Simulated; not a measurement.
## As2O3 (layers cut from the bulk crystal): band gap by G0W0 on PBE

How far does one-shot GW move the PBE gap of As2O3 (layers cut from the bulk crystal)?

Program: an electronic-structure code. Level of theory: PBE, then G0W0 on it, plane waves, PAW. Results are calculated unless marked as measured.

**1. Set-up**

The cell holds 10 atoms: 4 As and 6 O. Cell: a = 8.659 Å, b = 4.534 Å, c = 26.400 Å, α = 90.0°, β = 90.0°, γ = 90.0°. It derives from As2O3. Vacuum lies along c.

The structure was relaxed with PBE-D3(BJ). The runs that relaxed it are not among those shown. The Coulomb interaction is cut off across the vacuum.

**2. Bands along the symmetry lines**

Levels along a band path and on the mesh show where this functional puts the band edges.

This step: DFT, PBE, plane waves, PAW; PAW set soft_1.

Input file input.yaml:

```yaml
crystal:
  lattice:
    - [8.6588920235, 0.0, 0.0]
    - [0.0, 4.533718059, 0.0]
    - [0.0, 0.0, 26.4]
  atoms:
    - { symbol: As, position: [0.376900901, 0.3896204861, 0.4692632391] }
    - { symbol: O, position: [1.0079575787, 0.1956647262, 0.4719680831] }
    - { symbol: O, position: [0.5085767173, 0.6955121836, 0.4720436239] }
    - { symbol: O, position: [0.2187790105, 0.5841297016, 0.4997509799] }
    - { symbol: As, position: [0.8763554928, 0.8896309025, 0.4694412533] }
    - { symbol: As, position: [0.0611713772, 0.3896309025, 0.5305587467] }
    - { symbol: O, position: [0.7187478595, 0.0841297016, 0.5002490201] }
    - { symbol: O, position: [0.4289501527, 0.1955121836, 0.5279563761] }
    - { symbol: O, position: [0.9295692913, 0.6956647262, 0.5280319169] }
    - { symbol: As, position: [0.560625969, 0.8896204861, 0.5307367609] }
  periodic: [true, true, false]
kpoints:
  mp_grid: { grid: [2, 4, 1] }
  band_path:
    path: [[0, 0, 0], [0.5, 0, 0], [0.5, 0.5, 0], [0, 0.5, 0], [0, 0, 0]]
    npoints: 10
hamiltonian:
  xc: pbe
  pseudopotentials: { kind: paw, paw: { folder: soft_1 } }
scf:
  occupations: { method: fermi_dirac, width: 0.02 }
  n_extra_bands: 7
output:
  eigenvalues: true
  write_density: true
  write_potential: true
  elf: true
  volumetric_format: npy
```

Started as:

```
$ dft run input.yaml --threads 4 --pin off --max-ram 17510MiB --backend cpu --events-out ev --progress --plain --runs-dir out
```

Numbers of over 12 decimals in the logs are rounded to 6 here.

The log of the run:

```text
scf.n_extra_bands = 7 over 48 filled bands (N_el = 96.0): the run solves 55 bands
Engine: dft, x86_64-unknown-linux-gnu
Pseudopotentials: kind: paw
Pseudopotential: As, paw, valence charge 15, recommended cutoff 420 eV (normal), soft_1/As.paw
Pseudopotential: O, paw, valence charge 6, recommended cutoff 420 eV (normal), soft_1/O.paw
Functional definition: PBE
  parameter kappa = 0.804
  parameter beta = 0.066725
  exchange = pbe_x(kappa = kappa, mu = beta*pi^2/3)
  correlation = pbe_c(beta = beta)
Crystal: 10 atoms, lattice volume = 1036.384 Å³
Basis set: ecut = 420 eV, 20291 PW (Γ)
Bands: 55, of which v1, the nominal top of the filled ones, is band 48 counted from 1 (47 counted from 0)
Symmetry: 2 space group operations
Space group: P21 (ITA 4), of the structure as read, at distance tolerance 1.0e-4 Å
k-points: 6 of 8 (time reversal used)
Non-local potential: As, projectors of the file, l = 0: 2, l = 1: 2, l = 2: 3, l = 3: 1
Non-local potential: O, projectors of the file, l = 0: 2, l = 1: 2, l = 2: 1
PAW form: soft (Blöchl's): semilocal exchange-correlation on the pseudo side does not see the compensation charge
PAW one-centre angular grid: As, 590 points (default); XC on 64 Gauss nodes
PAW one-centre angular grid: O, 110 points (default); XC on 64 Gauss nodes
Initial density: superposition of atomic densities (neutral atoms: chi_scale 0, normalization atom)
Initial wavefunctions: pseudopotential atomic-orbital guess
Functional: x = pbe(κ = 0.804, μ = 0.219515), c = pbe(β = 0.066725)
SCF iter   1: F=—  HF=-22835.738271 eV  |F-HF|=—  |Δ(HF+E_count)|=         —  Δρ=5.82e-2  dr2=3.54e1  ethr=3.10e-3  ⟨swp⟩=9.5  Hψ=1383  notcnv=0
preconditioner: auto → Resta (q_TF=auto, 1.835 Å⁻¹)  ε∞=1.5  [insulator: Δε(μ)=5.092 eV  Ē_g=10.321 eV  σ=0.020 eV  W_gap=1.00  n_scr=120 (ndim 8)  ℏωp=7.7 eV  f_vac=0.798  D(μ)=0.00/eV (n_scr^D=0)  ε∞_Penn≈1.5  vacuum switching on, ρ_ref=7.7e-3 e/Å³]
SCF iter   2: F=—  HF=-22828.568759 eV  |F-HF|=—  |Δ(HF+E_count)|=    7.17e0  Δρ=3.83e-2  dr2=9.30e0  ethr=3.10e-3  ⟨swp⟩=4.0  Hψ=766  notcnv=0  defer=7
SCF iter   3: F=—  HF=-22826.405066 eV  |F-HF|=—  |Δ(HF+E_count)|=    2.16e0  Δρ=9.16e-3  dr2=5.00e-1  ethr=3.10e-3  ⟨swp⟩=3.5  Hψ=632  notcnv=0  defer=7
SCF iter   4: F=—  HF=-22826.356208 eV  |F-HF|=—  |Δ(HF+E_count)|=   4.89e-2  Δρ=3.72e-3  dr2=1.35e-1  ethr=5.21e-4  ⟨swp⟩=3.3  Hψ=637  notcnv=0  defer=7
SCF iter   5: F=—  HF=-22826.332656 eV  |F-HF|=—  |Δ(HF+E_count)|=   2.36e-2  Δρ=1.61e-3  dr2=2.53e-2  ethr=1.41e-4  ⟨swp⟩=3.0  Hψ=553  notcnv=0  defer=7
SCF iter   6: F=—  HF=-22826.327298 eV  |F-HF|=—  |Δ(HF+E_count)|=   5.36e-3  Δρ=3.23e-4  dr2=5.67e-4  ethr=2.63e-5  ⟨swp⟩=2.5  Hψ=528  notcnv=0  defer=7
SCF iter   7: F=—  HF=-22826.327532 eV  |F-HF|=—  |Δ(HF+E_count)|=   2.34e-4  Δρ=1.32e-4  dr2=1.99e-4  ethr=5.91e-7  ⟨swp⟩=3.3  Hψ=634  notcnv=0  defer=7
SCF iter   8: F=—  HF=-22826.327495 eV  |F-HF|=—  |Δ(HF+E_count)|=   3.72e-5  Δρ=2.28e-5  dr2=5.97e-6  ethr=2.07e-7  ⟨swp⟩=2.3  Hψ=472  notcnv=0  defer=7
SCF iter   9: F=—  HF=-22826.327499 eV  |F-HF|=—  |Δ(HF+E_count)|=   3.97e-6  Δρ=1.05e-5  dr2=1.03e-6  ethr=6.22e-9  ⟨swp⟩=3.2  Hψ=652  notcnv=0  defer=7
SCF iter  10: F=—  HF=-22826.327499 eV  |F-HF|=—  |Δ(HF+E_count)|=   1.39e-7  Δρ=4.71e-6  dr2=1.93e-7  ethr=1.08e-9  ⟨swp⟩=2.3  Hψ=486  notcnv=0  defer=7
SCF iter  11: F=-22826.327499 eV  HF=-22826.327499 eV  |F-HF|=1.22e-9  |Δ(HF+E_count)|=   1.89e-8  Δρ=1.07e-6  dr2=8.21e-9  ethr=1.04e-10  ⟨swp⟩=15.8  Hψ=1291  notcnv=0
SCF 1 converged in 11 iterations: F = -22826.327499 eV  dr2 = 8.21e-9
  greatest PAW one-centre occupation: 1.000 electrons in one spin orbital (limit 2), on the As atom at site 5 (counted from 0), in its partial waves of l = 2
NSCF: frozen V_eff on 41 k-points
WARN: The output density's exchange-correlation potential varies sharply where the density is thin. Do not read a vacuum level from v_tot or v_xc, or from such a field of the output density. On a cell that repeats whose density bears no net charge and no dipole along the vacuum's axis use v_es (v_loc + v_h of the components); under efield.dipole_correction with no amplitude use v_es + v_field, which holds any externa [...]
SCF converged after 11 iterations
Free energy (F): -22826.327499 eV
Harris-Foulkes:  -22826.327499 eV  (|F-HF|=1.22e-9)
Internal energy: -22826.327499 eV  (E = F + TS)
E sigma→0 (E₀):  -22826.327499 eV
Fermi energy:    -4.048625 eV
--- Per-component energies (eV) ---
  E_band       = -2396.297748
  E_kinetic    = 1391.283574
  E_local      = -131266.471240  (includes V_loc(G=0)·N_el)
  E_nonlocal   = -1250.173239
  E_hartree    = 65139.629951
  E_xc         = -705.142817
  E_vxc        = -834.726722  (∫ρ·V_xc dr)
  E_paw        = -9033.731892  (= ΣΔE_a)
  E_vpaw       = -715.477423  (= ΣTr[D̂ρ^β])
  E_aug_tail   = 0.004533  (compensation charges beyond the density's cutoff)
  E_ewald      = 52898.273632
  E_smearing   = -0.000000  (= −TS)
  E_closure    = -0.000000  (closes the sum)
  Σ components = -22826.327499   (vs F -22826.327499, Δ=0.00e0)
--- Band table (eV; the first three rows and the last of 6) ---
  k-point 0: bands = [... 44 lower, -7.2892, -7.0968, -6.7519, -6.0627, -2.0344, -1.7542 (-1.7542°), -1.6617 (-1.6616°), -1.4301 (-1.4301°), ... 3 higher]
  k-point 1: bands = [... 44 lower, -7.3170, -6.9878, -6.9864, -6.3825, -1.7907, -1.5965, -1.5167 (-1.5167°), -1.3956 (-1.3956°), ... 3 higher]
  k-point 2: bands = [... 44 lower, -7.2416, -7.2416, -6.8474, -6.8474, -1.6963, -1.6963, -1.1910, -1.1910, ... 3 higher]
  k-point 5: bands = [... 44 lower, -7.3769, -7.3769, -6.7789, -6.7789, -1.4915, -1.4915, -1.1917, -1.1917, ... 3 higher]
  ° read free of the cell's end (the report's vacuum.weakly_bound_levels)
```

Run time: 18 s. Hardware: 4 threads of Intel Xeon 6975P-C (Granite Rapids), shared host; peak memory 2.5 GiB; 69 s of CPU time.

Reading the cycles: dr2 is the Hartree energy of the density residual (eV), the measure of convergence; HF is the Harris–Foulkes estimate of the energy, which meets the free energy F at convergence.

This step gave:

```yaml
filled_bands: 48
gap: 4.028 eV
valence_top_at: Γ
conduction_bottom_at: Γ
least_direct_gap: 4.028 eV
cell_height: 26.40 Å
thickness_between_outer_atoms: 1.623 Å
ionisation_potential_top_face: 6.063 eV
electron_affinity_top_face: 2.034 eV
```

Over mesh and path the gap is 4.028 eV, in a supercell, where edges may be folded. The program's warnings for this run: xc potential rough in thin density.

Electronic bands along the path, in eV, zero at the top of the highest nominally filled band:

```tsv
point	band 45	band 46	band 47	band 48	band 49	band 50	band 51	band 52
Γ	-1.23	-1.03	-0.69	0.00	4.03	4.31	4.40	4.63
halfway	-1.14	-1.09	-0.54	-0.08	4.05	4.25	4.44	4.60
X	-1.13	-1.12	-0.28	-0.28	4.14	4.14	4.52	4.52
halfway	-1.11	-1.11	-0.52	-0.52	4.36	4.36	4.70	4.71
S	-1.31	-1.31	-0.72	-0.72	4.57	4.57	4.87	4.87
halfway	-1.26	-1.26	-0.74	-0.74	4.46	4.46	4.87	4.87
Y	-1.18	-1.18	-0.78	-0.78	4.37	4.37	4.87	4.87
halfway	-1.25	-0.93	-0.92	-0.32	4.27	4.47	4.55	4.67
Γ	-1.23	-1.03	-0.69	0.00	4.03	4.31	4.40	4.63
```

Valence density in the ca plane at fractional y = 0.196, with atoms of O within 0.2 Å of it. It is the smooth field of the valence electrons, not physical close to the nuclei.

Ten steps, logarithmic in the rise over the least value, from '0' (0.0 e/Å³) to '9' (7.5 e/Å³), each cell a mean:
```
00000000000000024788532221000000000000000000
00000000000000013555321110000000000000000000
00000000000000001233211000000000000000000000
00000000000000001122221000000000000000000000
00000000000000000124442100000000000000000000
00000000000000000135764200000000000000000000
00000000000000000136764200000000000000000000
00000000000000000135653100000000000000000000
00000000000000000012332110000000000000000000
00000000000000000011222210000000000000000000
00000000000000000011234421000000000000000000
00000000000000011222467742000000000000000000
00000000000000012334589963100000000000000000
00000000000000123444589862000000000000000000
00000000000000123444457641000000000000000000
00000000000000013333233320000000000000000000
00000000000000011222111100000000000000000000
00000000000000000111111100000000000000000000
00000000000000000011111111000000000000000000
00000000000000001222223321100000000000000000
00000000000000012455434432100000000000000000
00000000000000014787544432100000000000000000
00000000000000025899644332100000000000000000
```
Columns run along c (16.0 Å, from fractional 0.23 to 0.83 of the cell), rows up along a (8.7 Å). Atoms in or near the plane, at fractional coordinates: O at (0.47, 0.01), O at (0.53, 0.43).

ELF in the ca plane at fractional y = 0.196, with atoms of O within 0.2 Å of it. It is the smooth field of the valence electrons, not physical close to the nuclei.

Ten even steps from '0' (0.00) to '9' (0.96), each cell a mean:
```
00000000000000000014787763367875310000000000
00000000000000000002577631123321000000000000
00000000000000000001233210000000000000000000
00000000000000000000011122100000000000000000
00000000000000000000013577630000000000000000
00000000000000000000036888851000000000000000
00000000000000000000158888741000000000000000
00000000000000000000147887410000000000000000
00000000000000000000013442100000000000000000
00000000000000000000000001111000000000000000
00000000000000000011110024653100000000000000
00000000000000012466642257886310000000000000
00000000000000025799874476478520000000000000
00000000000000147999985467688620000000000000
00000000000000258999986457887520000000000000
00000000000000147999986324564200000000000000
00000000000000013678864100110000000000000000
00000000000000000112211000000000000000000000
00000000000000000000000001356653200000000000
00000000000000000001233213689998631000000000
00000000000000000014788644689999742000000000
00000000000000000036887864689999842000000000
00000000000000000026874664579998631000000000
```
Columns run along c (16.0 Å, from fractional 0.17 to 0.77 of the cell), rows up along a (8.7 Å). Atoms in or near the plane, at fractional coordinates: O at (0.47, 0.01), O at (0.53, 0.43).

**3. One-shot GW**

G0W0 replaces the xc potential by a self-energy built once from the orbitals of the start. Levels are corrected in the window of bands that the input names, at points of the mesh.

This step: G0W0 on PBE, plane waves, PAW; PAW set soft_1.

Edit input.yaml of step 2 so:

```diff
@@ -19,5 +19,2 @@
   mp_grid: { grid: [2, 4, 1] }
-  band_path:
-    path: [[0, 0, 0], [0.5, 0, 0], [0.5, 0.5, 0], [0, 0.5, 0], [0, 0, 0]]
-    npoints: 10
 hamiltonian:
@@ -26,9 +23,9 @@
 scf:
-  occupations: { method: fermi_dirac, width: 0.02 }
-  n_extra_bands: 7
-output:
-  eigenvalues: true
-  write_density: true
-  write_potential: true
-  elf: true
-  volumetric_format: npy
+  occupations: { method: fixed }
+  convergence: { dr2_threshold: 1.0e-10 }
+gw:
+  n_empty_bands: 832
+  ecut_chi: 50.0
+  qp_bands: [v3, c3]
+  qp_kpoints: band_edges
+  screening: { model: contour_deformation }
```

The log of the run:

```text
[...]
Crystal: 10 atoms, lattice volume = 1036.384 Å³
Basis set: ecut = 420 eV, 20291 PW (Γ)
Bands: 58, of which v1, the nominal top of the filled ones, is band 48 counted from 1 (47 counted from 0)
Symmetry: 2 space group operations
[...]
k-points: 6 of 8 (time reversal used)
[...]
SCF iter   1: F=—  HF=-22835.739137 eV  |F-HF|=—  |Δ(HF+E_count)|=         —  Δρ=5.82e-2  dr2=3.53e1  ethr=3.10e-3  ⟨swp⟩=5.8  Hψ=1227  notcnv=0  defer=35
[...]
SCF iter  14: F=-22826.327499 eV  HF=-22826.327499 eV  |F-HF|=1.53e-10  |Δ(HF+E_count)|=  1.53e-10  Δρ=6.59e-8  dr2=3.99e-11  ethr=1.00e-12  ⟨swp⟩=3.0  Hψ=946  notcnv=0
SCF 1 converged in 14 iterations: F = -22826.327499 eV  dr2 = 3.99e-11
[...]
NSCF: frozen V_eff on 6 k-points
G₀W₀ screening: q 1/6
[... further progress lines ...]
SCF converged after 14 iterations
Free energy (F): -22826.327499 eV
[...]
Internal energy: -22826.327499 eV  (E = F + TS)
E sigma→0 (E₀):  -22826.327499 eV
Fermi energy:    -6.062740 eV
[...]
--- Band table (eV; the first three rows and the last of 6) ---
  k-point 0: bands = [... 44 lower, -7.2892, -7.0968, -6.7519, -6.0627, -2.0344, -1.7542 (-1.7542°), -1.6617 (-1.6616°), -1.4301 (-1.4301°), ... 6 higher]
  k-point 1: bands = [... 44 lower, -7.3170, -6.9878, -6.9864, -6.3825, -1.7907, -1.5966, -1.5167 (-1.5167°), -1.3956 (-1.3956°), ... 6 higher]
  k-point 2: bands = [... 44 lower, -7.2416, -7.2416, -6.8475, -6.8475, -1.6963, -1.6963, -1.1910, -1.1910, ... 6 higher]
  k-point 5: bands = [... 44 lower, -7.3769, -7.3769, -6.7790, -6.7790, -1.4916, -1.4916, -1.1917, -1.1917, ... 6 higher]
  ° read free of the cell's end (the report's vacuum.weakly_bound_levels)
--- G₀W₀: contour deformation, 5 samples at zero and on the imaginary axis and 1 off it, 8 q-points, 832 empty bands' worth ---
  eigenvalues of the whole cell's RPA ε∞ on this k-mesh (on a slab, of 1 + 4πα/V) = 1.1114, 1.4192, 1.4483; static W/v taken at q = 0 is 0.798016
  gw.qp_kpoints: band_edges: 5 of 6 stored k-points solved, in 1 pass; an edge of the gap read off the rows below is read off those points alone
    valence top: of the k-points left out ik 5 came nearest to being solved in a further pass, in band 48 (counted from 1, as in the quasiparticle table): it holds the edge there only if its correction is more favourable than any solved in that band by at least 0.716 eV; those differ by 0.127 eV
    conduction bottom: of the k-points left out ik 5 came nearest to being solved in a further pass, in band 50 (counted from 1, as in the quasiparticle table): it holds the edge there only if its correction is more favourable than any solved in that band by at least 0.406 eV; those differ by 0.131 eV
    ik  band        ε_KS         Σx   Σc(E_QP)       V_xc       Z   E_QP_lin       E_QP  E_QP is
     0    46     -7.0968   -24.0309     3.8510   -18.9993  0.7667    -8.3033    -8.2773  root
     0    47     -6.7519   -21.6733     2.6109   -17.9363  0.7878    -7.8977    -7.8781  root
     0    48     -6.0627   -22.4452     2.6412   -18.7769  0.7893    -7.1044    -7.0898  root
     0    49     -2.0344    -9.1571    -2.8790   -13.7039  0.8231    -0.3274    -0.3666  root
     0    50     -1.7542    -7.3711    -2.5938   -11.4956  0.8417    -0.1922    -0.2236  root
     0    51     -1.6617    -9.3382    -2.9815   -14.0447  0.8175     0.1077     0.0633  root
     1    46     -6.9878   -21.8955     2.8116   -17.9274  0.7832    -8.1662    -8.1442  root
     1    47     -6.9864   -24.0253     3.7072   -19.1699  0.7694    -8.1583    -8.1347  root
     1    48     -6.3825   -22.3614     2.7780   -18.5023  0.7859    -7.4812    -7.4636  root
     1    49     -1.7907    -9.3496    -2.8441   -13.8716  0.8207    -0.0716    -0.1128  root
     1    50     -1.5966    -7.6562    -2.6033   -11.7941  0.8380    -0.0296    -0.0620  root
     1    51     -1.5167    -9.1254    -2.9638   -13.8028  0.8213     0.2410     0.1968  root
     2    46     -7.2416   -22.7153     3.2880   -18.2411  0.7756    -8.4526    -8.4278  root
     2    47     -6.8475   -22.7772     3.1859   -18.4373  0.7775    -8.0244    -8.0015  root
     2    48     -6.8475   -22.7772     3.1859   -18.4373  0.7775    -8.0244    -8.0015  root
     2    49     -1.6963    -9.1957    -2.8726   -13.7296  0.8248     0.0040    -0.0350  root
     2    50     -1.6963    -9.1957    -2.8726   -13.7296  0.8248     0.0040    -0.0350  root
     2    51     -1.1910    -8.2260    -2.8609   -12.6997  0.8282     0.4605     0.4218  root
     3    46     -7.1870   -24.1617     3.8246   -19.1732  0.7684    -8.3755    -8.3508  root
     3    47     -6.3477   -22.2554     2.6975   -18.4867  0.7875    -7.4358    -7.4189  root
     3    48     -6.3451   -22.2552     2.6961   -18.4881  0.7875    -7.4329    -7.4160  root
     3    49     -1.9248    -8.5096    -2.8600   -13.0041  0.8290    -0.2530    -0.2904  root
     3    50     -1.9209    -8.5101    -2.8582   -13.0021  0.8290    -0.2498    -0.2872  root
     3    51     -1.5447    -9.2144    -2.7308   -13.6118  0.8206     0.1626     0.1219  root
     4    46     -7.1741   -24.1686     3.7423   -19.2866  0.7694    -8.3369    -8.3138  root
     4    47     -6.5854   -22.4346     2.8996   -18.4244  0.7833    -7.7155    -7.6960  root
     4    48     -6.5845   -22.4290     2.8967   -18.4217  0.7833    -7.7145    -7.6950  root
     4    49     -1.7076    -8.7056    -2.7718   -13.0989  0.8266    -0.0484    -0.0861  root
     4    50     -1.7023    -8.7086    -2.7718   -13.1018  0.8266    -0.0432    -0.0809  root
     4    51     -1.3598    -9.2524    -2.7890   -13.7302  0.8197     0.3726     0.3289  root
```

Wall time 7.1 min (4 threads); peak memory 11 GiB; 27 min of CPU time.

This step gave:

```
bands summed                                    : 880
plane waves in the screening matrix             : 843
q-points in the mesh                            : 8
G0W0 gap over the corrected points              : 6.723 eV
k of the valence top                            : 0, 0, 0
k of the conduction bottom                      : 0, 0, 0
starting gap on the mesh                        : 4.028 eV
Z at the valence top                            : 0.7893
Z at the conduction bottom                      : 0.8231
least direct G0W0 gap over the corrected points : 6.723 eV
```

Over 5 of 6 irreducible mesh points the G0W0 gap is 6.723 eV, in a supercell, where edges may be folded. The PBE gap of this run on the mesh is 4.028 eV. The two states that bound the G0W0 gap lie that far apart at the start, so the correction of the gap is 6.723 − 4.028 = +2.695 eV.

Labels follow the order of the start: v1 is the top filled band, c1 the lowest empty one; levels that stay degenerate share a row, the window can cut a multiplet, doubted levels are not marked in this list, bands outside the window were not corrected, and the list may be a part of the corrected levels. Levels before and after the correction, in eV, zero at the valence-band top of each column:

```tsv
	conduction bottom	valence top
Kohn-Sham	4.03	0.00
G0W0	6.72	0.00
```

```tsv
	level	occupation	energy (eV)
Kohn-Sham	Γ v3	2	-1.034
Kohn-Sham	Γ v2	2	-0.689
Kohn-Sham	Γ v1	2	0.000
Kohn-Sham	Γ c1	0	4.028
Kohn-Sham	Γ c2	0	4.308
Kohn-Sham	Γ c3	0	4.401
G0W0	Γ v3	2	-1.188
G0W0	Γ v2	2	-0.788
G0W0	Γ v1	2	0.000
G0W0	Γ c1	0	6.723
G0W0	Γ c2	0	6.866
G0W0	Γ c3	0	7.153
```

The parts of the quasiparticle energy for the two states that bound the G0W0 gap, in eV on the run's own scale (QP = start + Σx + Σc − Vxc, with Σc at the quasiparticle energy):

```tsv
edge	k	band	start	Σx	Σc	Vxc	Z	QP
valence top	Γ	48	−6.063	−22.445	2.641	−18.777	0.789	−7.090
conduction bottom	Γ	49	−2.034	−9.157	−2.879	−13.704	0.823	−0.367
```

[end of part 1 of 2]

[Paths, hosts, dates, memory and timing lines, banners, echoed tables and standing remarks are left out of the program output.]

[Logs are printed without paths, hosts, clocks, repeated set-up lines and the standing remarks that a program may print on its own settings, such as how far it seeks lower states.]

[Runs of the session that timed out or met a known fault of the program may be left out.]

[Cells called generated may have been cut or substituted from an entry of the Crystallography Open Database or the Materials Project.]

[Hosts, paths, dates, database ids (printed as entryN), source tags and the programs' standing remarks are cut or masked in the printed files.]
